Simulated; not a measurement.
# From HSE06 to G0W0: MgSiP2 (I-42d)

Aim: the quasiparticle gap of MgSiP2 (I-42d), starting from HSE06.

Main program and level: unnamed code; HSE06, then G0W0 on it, plane waves, PAW.

**The experiments to reproduce.**

- Gap 2.34 eV: optical gap from short-wave transmission cut-off at 0.53 um; UV-vis-NIR transmittance; bulk crystal (BaCl2 flux-grown crystal, polished wafer 0.5 mm thick) (“Uncovering a Vital Band Gap Mechanism of Pnictides”, 2022, pmc:9109059).

In doubt: masses and optical values from hybrid runs of this build are listed as unsure (step 3), which bears on the screening that GW takes from such a start.

## 1. Set-up

Symmetry: I-42d, No. 122, tetragonal system. The conventional cell has a = 5.721 Å, b = 5.721 Å, c = 10.095 Å, α = 90.00°, β = 90.00°, γ = 90.00°. Nearest to Mg lie 4 P at 2.54 Å. Si has 4 P at 2.25 Å nearest. Nearest to P lie 2 Si at 2.25 Å and 2 Mg at 2.54 Å. Farther neighbours are not listed.

Geometry: measured cell, ions relaxed with LDA. The runs that relaxed it are not among those shown.

## 2. The starting point: HSE06

The screened hybrid is the usual rung above semilocal functionals: a quarter of exact exchange, cut off beyond a few ångström.

This step: DFT, HSE06, plane waves, PAW; PAW set soft_1.

Contents of input.yaml:

```yaml
crystal:
  lattice:
    - [-2.8605, 2.8605, 5.0475]
    - [2.8605, -2.8605, 5.0475]
    - [2.8605, 2.8605, -5.0475]
  atoms:
    - { symbol: Mg, position: [0.5, 0.5, 0.0] }
    - { symbol: Mg, position: [0.25, 0.75, 0.5] }
    - { symbol: Si, position: [0.0, 0.0, 0.0] }
    - { symbol: Si, position: [0.75, 0.25, 0.5] }
    - { symbol: P, position: [0.375, 0.3328759086, 0.4578759086] }
    - { symbol: P, position: [0.6671240914, 0.125, 1.0421240914] }
    - { symbol: P, position: [0.875, 0.9171240914, 0.5421240914] }
    - { symbol: P, position: [0.0828759086, 0.625, -0.0421240914] }
kpoints:
  mp_grid: { grid: [4, 4, 4] }
  band_path:
    path:
      - [0.0, 0.0, 0.0]
      - [0.0, 0.0, 0.5]
      - [0.25, 0.25, 0.25]
      - [0.0, 0.5, 0.0]
      - [0.5, 0.5, -0.5]
      - [0.33029181, 0.66970819, -0.33029181]
      - [-0.33029181, 0.33029181, 0.33029181]
      - [-0.16058362, 0.16058362, 0.5]
    npoints: 1
hamiltonian:
  xc: hse06
  pseudopotentials: { kind: paw, paw: { folder: soft_1 } }
scf:
  occupations: { method: fixed }
  n_extra_bands: 6
output:
  eigenvalues: true
```

Run with:

```
> dft run input.yaml --threads 24 --pin off --max-ram 110592MiB --backend cuda --events-out ev --progress --plain --runs-dir out --devices 1 --max-vram 157GiB
```

Numbers of over 12 decimals in the logs are rounded to 6 here.

The program printed:

```text
scf.n_extra_bands = 6 over 24 filled bands (N_el = 48.0): the run solves 30 bands
GPUs: using 1 of 1 available (devices: 1).
Engine: dft, aarch64-unknown-linux-gnu
Pseudopotentials: kind: paw
Pseudopotential: Mg, paw, valence charge 10, recommended cutoff 420 eV (normal), soft_1/Mg.paw
Pseudopotential: Si, paw, valence charge 4, recommended cutoff 420 eV (normal), soft_1/Si.paw
Pseudopotential: P, paw, valence charge 5, recommended cutoff 420 eV (normal), soft_1/P.paw
Functional definition: HSE06
  parameter a = 0.25
  parameter omega = 0.11/bohr
  exchange = pbe_x - a*pbe_x_sr(omega) + a*exact_x_sr(omega)
  correlation = pbe_c
davidson cushion auto → on  (no smearing: the cushion is to keep the highest requested band from converging to the state above it; pin scf.eigensolver.cushion to override)
[...]
Crystal: 8 atoms, lattice volume = 165.204 Å³
Basis set: ecut = 420 eV, 3249 PW (Γ)
Bands: 30, of which v1, the nominal top of the filled ones, is band 24 counted from 1 (23 counted from 0)
Symmetry: 8 space group operations
Space group: I-42d (ITA 122), of the structure as read, at distance tolerance 5.5e-5 Å
k-points: 13 of 64 (time reversal used)
Non-local potential: Mg, projectors of the file, l = 0: 3, l = 1: 2, l = 2: 1
Non-local potential: Si, projectors of the file, l = 0: 2, l = 1: 2, l = 2: 1
Non-local potential: P, projectors of the file, l = 0: 2, l = 1: 2, l = 2: 1
PAW form: soft (Blöchl's): semilocal exchange-correlation on the pseudo side does not see the compensation charge
PAW frozen core: Mg, regenerated for the run's functional, and the local potential with it (the file was generated under x = pbe(κ = 0.804, μ = 0.219515), c = pbe(β = 0.066725))
PAW frozen core: Si, regenerated for the run's functional, and the local potential with it (the file was generated under x = pbe(κ = 0.804, μ = 0.219515), c = pbe(β = 0.066725))
PAW frozen core: P, regenerated for the run's functional, and the local potential with it (the file was generated under x = pbe(κ = 0.804, μ = 0.219515), c = pbe(β = 0.066725))
PAW one-centre angular grid: Mg, 110 points (default); XC on 96 Gauss nodes
PAW one-centre angular grid: Si, 110 points (default); XC on 64 Gauss nodes
PAW one-centre angular grid: P, 110 points (default); XC on 64 Gauss nodes
Initial density: superposition of atomic densities (chi_scale 0.1, normalization cell, long waves kept (reshape's long-wave potential 0.02 eV rms))
Initial wavefunctions: pseudopotential atomic-orbital guess
[...]
Functional: x = pbe(κ = 0.804, μ = 0.219515), c = pbe(β = 0.066725), warm-up for x = pbe(κ = 0.804, μ = 0.219515) + 0.25 (exact − pbe) at short range (hse, ω = 0.207870 Å⁻¹), c = pbe(β = 0.066725); HSE06 as pw.x's `hse` composes it (authors' and Libxc's form: `xc: wpbeh`)
SCF iter   1: F=—  HF=-8146.190636 eV  |F-HF|=—  |Δ(HF+E_count)|=         —  Δρ=4.43e-2  dr2=3.66e0  ethr=1.00e-1  ⟨swp⟩=5.4  Hψ=1336  notcnv=0
preconditioner: auto → none  [insulator: Δε(μ)=1.671 eV  Ē_g=8.374 eV  n_scr=34 (ndim 8)  ℏωp=16.3 eV  f_vac=0.000]
SCF iter   2: F=—  HF=-8145.494144 eV  |F-HF|=—  |Δ(HF+E_count)|=   6.96e-1  Δρ=1.85e-2  dr2=4.96e-1  ethr=7.63e-3  ⟨swp⟩=4.7  Hψ=1134  notcnv=0  defer=7
[...]
SCF iter   5: F=-8145.444981 eV  HF=-8145.444912 eV  |F-HF|=6.87e-5  |Δ(HF+E_count)|=   7.81e-5  Δρ=3.43e-4  dr2=1.50e-4  ethr=9.19e-6  ⟨swp⟩=3.2  Hψ=1037  notcnv=0  defer=1
SCF 1 stopped early in 5 iterations: F = -8145.444981 eV  dr2 = 1.50e-4
  greatest PAW one-centre occupation: 1.000 electrons in one spin orbital (limit 2), on the Mg atom at site 1 (counted from 0), in its partial waves of l = 0
[...]
Exchange kernel: α = 0.2500, screened, ω = 0.2079 Å⁻¹, Wigner–Seitz truncation, v(0) = 1046.6700 eV·Å³, q-mesh 4×4×4, nearest image of the exchange supercell L = 22.88 Å, pair-density grid 24×24×24, without the augmentation charges, whose exchange is taken in its separable form by FFT convolution over the k-point mesh (sized by the pseudopotential files, 36×36×36 at the most), smooth part of the exact exchange by density-matrix convolution in up to 3.53 GiB of GPU memory as planned if the GPU has room (build and FFT work areas not counted)
Frozen-core exchange: fock
SCF iter   1: F=—  HF=-8149.253917 eV  |F-HF|=—  |Δ(HF+E_count)|=         —  Δρ=3.85e-3  dr2=2.34e-2  ethr=3.13e-6  ⟨swp⟩=7.8  Hψ=2159  notcnv=0
preconditioner: auto → none  [insulator: Δε(μ)=1.890 eV  Ē_g=9.440 eV  n_scr=34 (ndim 8)  ℏωp=16.3 eV  f_vac=0.000]
SCF iter   2: F=—  HF=-8149.243620 eV  |F-HF|=—  |Δ(HF+E_count)|=   1.03e-2  Δρ=8.43e-4  dr2=2.24e-3  ethr=3.13e-6  ⟨swp⟩=4.8  Hψ=1468  notcnv=0
[...]
SCF iter   6: F=-8149.256809 eV  HF=-8149.256809 eV  |F-HF|=2.75e-9  |Δ(HF+E_count)|=   6.77e-6  Δρ=6.51e-6  dr2=7.76e-7  ethr=6.84e-9  ⟨swp⟩=4.0  Hψ=1187  notcnv=0
SCF 2 stopped early in 6 iterations: F = -8149.256809 eV  dr2 = 7.76e-7
hybrid outer 1: dexx = +1.589e-2 eV, tail = 4.58e-5 eV
[...]
Exchange kernel: α = 0.2500, screened, ω = 0.2079 Å⁻¹, Wigner–Seitz truncation, v(0) = 1046.6700 eV·Å³, q-mesh 4×4×4, nearest image of the exchange supercell L = 22.88 Å, pair-density grid 24×24×24, without the augmentation charges, whose exchange is taken in its separable form by FFT convolution over the k-point mesh (sized by the pseudopotential files, 36×36×36 at the most), smooth part of the exact exchange by density-matrix convolution in up to 3.53 GiB of GPU memory as planned if the GPU has room (build and FFT work areas not counted)
Frozen-core exchange: fock
SCF iter   1: F=—  HF=-8149.256603 eV  |F-HF|=—  |Δ(HF+E_count)|=         —  Δρ=2.56e-5  dr2=1.01e-6  ethr=4.77e-7  ⟨swp⟩=2.3  Hψ=862  notcnv=0
[...]
iter 2 solved again at ethr=1.49e-10 eV; its pass at ethr=1.86e-9 eV (dr2=7.16e-8 eV) is discarded
SCF iter   2: F=—  HF=-8149.256603 eV  |F-HF|=—  |Δ(HF+E_count)|=   3.72e-7  Δρ=8.22e-6  dr2=1.18e-7  ethr=1.49e-10  ⟨swp⟩=2.1  Hψ=2259  notcnv=0
SCF iter   3: F=-8149.256603 eV  HF=-8149.256603 eV  |F-HF|=4.44e-9  |Δ(HF+E_count)|=   1.16e-8  Δρ=3.02e-6  dr2=8.70e-9  ethr=1.49e-10  ⟨swp⟩=2.6  Hψ=878  notcnv=0
SCF 3 converged in 3 iterations: F = -8149.256603 eV  dr2 = 8.70e-9
hybrid outer 2: dexx = +6.148e-7 eV, tail = 4.45e-8 eV, Δε = 1.59e-3 eV (about 8.57e-5 eV left of the loop's levels)
[...]
NSCF: frozen V_eff on 8 k-points
hybrid SCF converged: 2 outer / 9 inner (+5 warm-up), last move |dexx| = 6.15e-7 eV, tail = 4.45e-8 eV
Stability not checked: this state was not tested for a lower state beside it, because the functional holds exact exchange (a hybrid, or Hartree-Fock), whose exchange loop this test does not read (fock_operator; see scf.lower_state_search)
Free energy (F): -8149.256603 eV
Frozen-core exchange: fock
Harris-Foulkes:  -8149.256603 eV  (|F-HF|=4.44e-9)
Internal energy: -8149.256603 eV  (E = F + TS)
E sigma→0 (E₀):  -8149.256603 eV
Fermi energy:    4.955852 eV
--- Per-component energies (eV) ---
  E_band       = -786.968138
  E_kinetic    = 501.552698
  E_local      = -4089.609749  (includes V_loc(G=0)·N_el)
  E_nonlocal   = 559.043334
  E_hartree    = 1434.691284
  E_xc         = -373.447262
  E_vxc        = -334.148177  (∫ρ·V_xc dr)
  E_exx        = -146.749976  (= α·E_x^exact, valence–valence)
  E_paw        = -3799.293010  (= ΣΔE_a)
  E_vpaw       = 0.309058  (= ΣTr[D̂ρ^β])
  E_aug_tail   = -0.000225  (compensation charges beyond the density's cutoff)
  E_ewald      = -2234.953094
  E_core_change = -0.490603  (= ΣΔE_core)
  E_smearing   = -0.000000  (= −TS)
  E_closure    = -0.000000  (closes the sum)
  Σ components = -8149.256603   (vs F -8149.256603, Δ=0.00e0)
--- Band table (eV; the first three rows and the last of 13) ---
  k-point 0: bands = [... 20 lower, 3.0172, 4.6104, 4.6104, 4.9559, 6.8888, 8.0891, 8.8429, 9.7301, ... 2 higher]
  k-point 1: bands = [... 20 lower, 3.3213, 3.8558, 4.0415, 4.4107, 7.7555, 8.9801, 9.6578, 9.7604, ... 2 higher]
  k-point 2: bands = [... 20 lower, 3.9517, 3.9517, 4.5084, 4.5084, 8.0969, 8.0969, 9.1814, 9.1814, ... 2 higher]
  k-point 12: bands = [... 20 lower, 2.9018, 2.9018, 4.2641, 4.2641, 7.5922, 7.5922, 7.6949, 7.6949, ... 2 higher]
```

Elapsed: 5.1 s, on 1 × NVIDIA GB200 with 24 threads of Arm Neoverse V2, shared host; peak memory 1.3 GiB.

Numbers from this step:

| Quantity | Value |
| --- | --- |
| gap | 1.933 eV |
| valence top at | Γ |
| conduction bottom at | Γ |
| least direct gap | 1.933 eV |
| exact-exchange fraction | 0.25 |

The gap is direct, at Γ.

## 3. The quasiparticle correction

G0W0 replaces the xc potential by the self-energy, built once from these orbitals. Only a window of levels is corrected, while the sums run over the empty bands that the input names. This step takes PAW set soft_1 files.

This step: G0W0 on HSE06, plane waves, PAW; PAW set soft_1.

input.yaml, the sections that differ from step 2:

```yaml
kpoints:
  mp_grid: { grid: [4, 4, 4] }
scf:
  occupations: { method: fixed }
gw:
  n_empty_bands: 456
  ecut_chi: 114
  qp_bands: [v2, c2]
  qp_kpoints: band_edges
  screening: { model: contour_deformation }
# crystal, hamiltonian: as in step 2
# output: removed
```

The program printed:

```text
GPUs: using 1 of 1 available (devices: 1).
[...]
Crystal: 8 atoms, lattice volume = 165.204 Å³
Basis set: ecut = 420 eV, 3249 PW (Γ)
Bands: 32, of which v1, the nominal top of the filled ones, is band 24 counted from 1 (23 counted from 0)
Symmetry: 8 space group operations
[...]
k-points: 13 of 64 (time reversal used)
[...]
SCF iter   1: F=—  HF=-8146.212074 eV  |F-HF|=—  |Δ(HF+E_count)|=         —  Δρ=4.43e-2  dr2=3.63e0  ethr=1.00e-1  ⟨swp⟩=6.2  Hψ=1464  notcnv=0
[...]
SCF iter   2: F=—  HF=-8145.492552 eV  |F-HF|=—  |Δ(HF+E_count)|=   7.20e-1  Δρ=1.85e-2  dr2=4.91e-1  ethr=7.56e-3  ⟨swp⟩=4.4  Hψ=1179  notcnv=0  defer=3
[...]
SCF iter   5: F=-8145.444979 eV  HF=-8145.444913 eV  |F-HF|=6.65e-5  |Δ(HF+E_count)|=   7.24e-5  Δρ=3.55e-4  dr2=1.62e-4  ethr=9.18e-6  ⟨swp⟩=3.1  Hψ=1102  notcnv=0
SCF 1 stopped early in 5 iterations: F = -8145.444979 eV  dr2 = 1.62e-4
[...]
Frozen-core exchange: fock
[...]
hybrid outer 1: dexx = +1.467e-2 eV, tail = 4.37e-5 eV
[...]
SCF 3 converged in 2 iterations: F = -8149.256603 eV  dr2 = 5.43e-8
[...]
k-point 12: bands = [... 20 lower, 2.9017, 2.9017, 4.2641, 4.2641, 7.5922, 7.5922, 7.6949, 7.6949, ... 1 higher]
  guard bands above this table: 3 of the run's 32 bands. The solve was not asked for them (output.publish_guard_bands: true or output.eigenvalues: true publishes all)
--- G₀W₀: contour deformation, 7 samples at zero and on the imaginary axis and 1 off it, 64 q-points, 456 empty bands' worth ---
  eigenvalues of the whole cell's RPA ε∞ on this k-mesh (on a slab, of 1 + 4πα/V) = 6.2915, 6.2915, 6.4159; static W/v taken at q = 0 is 0.157948
  bands read: the sum over 480 bands ends inside a degenerate multiplet in 1 slot, whose members it reads at an even weight; the widest, k=8: bands 480 to 481 (counted from 1) at 1/2 each
  gw.qp_kpoints: band_edges: 9 of 13 stored k-points solved, in 1 pass; an edge of the gap read off the rows below is read off those points alone
    valence top: of the k-points left out ik 5 came nearest to being solved in a further pass, in band 24 (counted from 1, as in the quasiparticle table): it holds the edge there only if its correction is more favourable than any solved in that band by at least 0.601 eV; those differ by 0.019 eV
    conduction bottom: of the k-points left out ik 8 came nearest to being solved in a further pass, in band 25 (counted from 1, as in the quasiparticle table): it holds the edge there only if its correction is more favourable than any solved in that band by at least 0.934 eV; those differ by 0.074 eV
    ik  band        ε_KS         Σx   Σc(E_QP)       V_xc       Z   E_QP_lin       E_QP  E_QP is
     0    23      4.6104   -15.7462     1.3337   -14.1271  0.7800     4.3241     4.3249  root
     0    24      4.9558   -15.5507     1.2449   -14.0243  0.7808     4.6736     4.6744  root
     0    25      6.8887    -5.2856    -3.4398    -8.7314  0.8088     6.8948     6.8948  root
     0    26      8.0891    -5.8737    -3.6849    -9.6136  0.8047     8.1441     8.1441  root
     1    23      4.0414   -15.0488     1.4519   -13.3172  0.7747     3.7607     3.7616  root
     1    24      4.4107   -15.5197     1.4240   -13.8063  0.7768     4.1203     4.1212  root
     1    25      7.7555    -5.6023    -3.6301    -9.2521  0.8042     7.7752     7.7752  root
     1    26      8.9800    -7.9691    -4.0146   -12.0952  0.7860     9.0916     9.0914  root
     2    23      4.5083   -15.4189     1.4579   -13.6711  0.7751     4.2176     4.2185  root
     2    24      4.5083   -15.4189     1.4579   -13.6711  0.7751     4.2176     4.2185  root
     2    25      8.0969    -7.2425    -3.7327   -11.0526  0.7978     8.1743     8.1742  root
     2    26      8.0969    -7.2425    -3.7327   -11.0526  0.7978     8.1743     8.1742  root
     3    23      4.3323   -15.3435     1.4029   -13.6524  0.7772     4.0432     4.0440  root
     3    24      4.6549   -15.4258     1.3254   -13.8158  0.7788     4.3696     4.3704  root
     3    25      7.9061    -5.5981    -3.6475    -9.2539  0.8023     7.9143     7.9143  root
     3    26      8.6441    -6.7990    -3.8016   -10.6654  0.7949     8.7088     8.7088  root
     4    23      4.2950   -15.4583     1.4899   -13.6804  0.7745     4.0060     4.0070  root
     4    24      4.4637   -15.2301     1.4469   -13.4895  0.7752     4.1690     4.1699  root
     4    25      8.3965    -7.2268    -3.8148   -11.1218  0.7937     8.4768     8.4767  root
     4    26      8.6166    -7.0966    -3.8458   -11.0140  0.7935     8.6883     8.6882  root
     6    23      4.3295   -15.3836     1.4855   -13.6055  0.7748     4.0360     4.0370  root
     6    24      4.6419   -15.4734     1.3691   -13.8182  0.7776     4.3548     4.3557  root
     6    25      8.0295    -6.3573    -3.7058   -10.1159  0.7997     8.0823     8.0823  root
     6    26      8.2023    -6.6618    -3.7600   -10.4867  0.7991     8.2672     8.2672  root
     9    23      4.0142   -15.2655     1.6077   -13.3666  0.7710     3.7220     3.7230  root
     9    24      4.5933   -15.3503     1.4084   -13.6496  0.7765     4.3000     4.3009  root
     9    25      7.6887    -6.3355    -3.6304   -10.0145  0.8016     7.7373     7.7372  root
     9    26      8.0651    -6.1386    -3.7175    -9.9026  0.8012     8.1116     8.1116  root
    10    23      4.2484   -15.4111     1.4761   -13.6478  0.7747     3.9603     3.9612  root
    10    24      4.6151   -15.1938     1.4054   -13.4908  0.7762     4.3165     4.3174  root
    10    25      8.0577    -6.7031    -3.7478   -10.5214  0.7976     8.1283     8.1282  root
    10    26      8.9821    -6.6166    -3.9724   -10.6548  0.7935     9.0480     9.0479  root
    12    23      4.2641   -15.2411     1.5980   -13.3428  0.7718     3.9627     3.9638  root
    12    24      4.2641   -15.2411     1.5980   -13.3428  0.7718     3.9627     3.9638  root
    12    25      7.5922    -5.7775    -3.5661    -9.3540  0.8056     7.6026     7.6026  root
    12    26      7.5922    -5.7775    -3.5661    -9.3540  0.8056     7.6026     7.6026  root
```

It took 25 s on 1 × NVIDIA GB200 with 24 threads; peak memory 2.1 GiB; 65 s of CPU time.

This step gave:

```
bands summed                                 : 480
RPA ε∞ on this mesh (eigenvalues)            : 6.292, 6.292, 6.416
plane waves in the screening matrix          : 437
q-points in the mesh                         : 64
G0W0 gap on the mesh                         : 2.220 eV
k of the valence top                         : 0, 0, 0
k of the conduction bottom                   : 0, 0, 0
starting gap on the mesh                     : 1.933 eV
Z at the valence top                         : 0.7808
Z at the conduction bottom                   : 0.8088
least direct G0W0 gap on the computed points : 2.220 eV
```

The gap on the mesh goes from 1.93 eV to 2.22 eV, a correction of +0.29 eV. Between the two edge states, bare exchange in place of the xc potential would open the gap by 4.97 eV, and correlation takes back 4.68 eV.

Limits: finite bands, cutoff and mesh. v1 is the top filled band, c1 the lowest empty one. Levels before and after the correction, in eV, zero at the valence-band top of each column:

|  | conduction bottom | valence top |
| --- | --- | --- |
| HSE06 | 1.93 | 0.00 |
| G0W0 | 2.22 | 0.00 |

|  | level | occupation | energy (eV) |
| --- | --- | --- | --- |
| HSE06 | Γ v2 | 2 | -0.345 |
| HSE06 | Γ v1 | 2 | 0.000 |
| HSE06 | Γ c1 | 0 | 1.933 |
| HSE06 | Γ c2 | 0 | 3.133 |
| G0W0 | Γ v2 | 2 | -0.349 |
| G0W0 | Γ v1 | 2 | 0.000 |
| G0W0 | Γ c1 | 0 | 2.220 |
| G0W0 | Γ c2 | 0 | 3.470 |

How the two edges are built up, in eV (the quasiparticle level is the starting level plus Σx plus Σc less Vxc):

| run | edge | start | Σx | Σc | Vxc | Z | QP |
| --- | --- | --- | --- | --- | --- | --- | --- |
| G0W0 | valence top | 4.96 | -15.55 | 1.24 | -14.02 | 0.78 | 4.67 |
| G0W0 | conduction bottom | 6.89 | -5.29 | -3.44 | -8.73 | 0.81 | 6.89 |

For a hybrid start, Vxc holds its share of exact exchange.

## 4. Results

```
HSE06 gap            : 1.93 eV, direct
G0W0 gap on the mesh : 2.22 eV, from k = Γ to k = Γ
GW settings          : 4×4×4 mesh, 456 empty bands, screening to 114 eV, PAW set soft_1 files
known limits         : not at the basis limit
```

G0W0 changes the gap by +0.29 eV, from 1.93 eV to 2.22 eV on the mesh: the valence edge shifts by −0.28 eV and the conduction edge by +0.01 eV on the run's own scale. Z is 0.78 and 0.81 at the edges, as usual for well-defined quasiparticles. The GW step took 25 s, about 5.0 times the 5.1 s of the HSE06 step. Bands and cutoff are finite, so the gap is not at the basis limit. The miss can reach some tenths of an eV and take either sign; the mesh is an error of its own. Against experiment, by G0W0@HSE06: the gap of 2.22 eV lies −0.12 eV from the measured 2.34 eV (optical, 2022). An exciton line or allowed optical edge lies below the quasiparticle gap by the binding energy; a forbidden edge can push the onset above it. The calculation has static nuclei and no excitons; a measured gap holds zero-point and thermal motion, which mostly lowers it.

[Paths, hosts, dates, memory and timing lines, banners, echoed tables and standing remarks are left out of the program output.]

[Logs are printed without paths, hosts, clocks, repeated set-up lines and the standing remarks that a program may print on its own settings, such as how far it seeks lower states.]

[Runs of the session that timed out or met a known fault of the program may be left out.]

[Cells called generated may have been cut or substituted from an entry of the Crystallography Open Database or the Materials Project.]

[Hosts, paths, dates, database ids (printed as entryN), source tags and the programs' standing remarks are cut or masked in the printed files.]
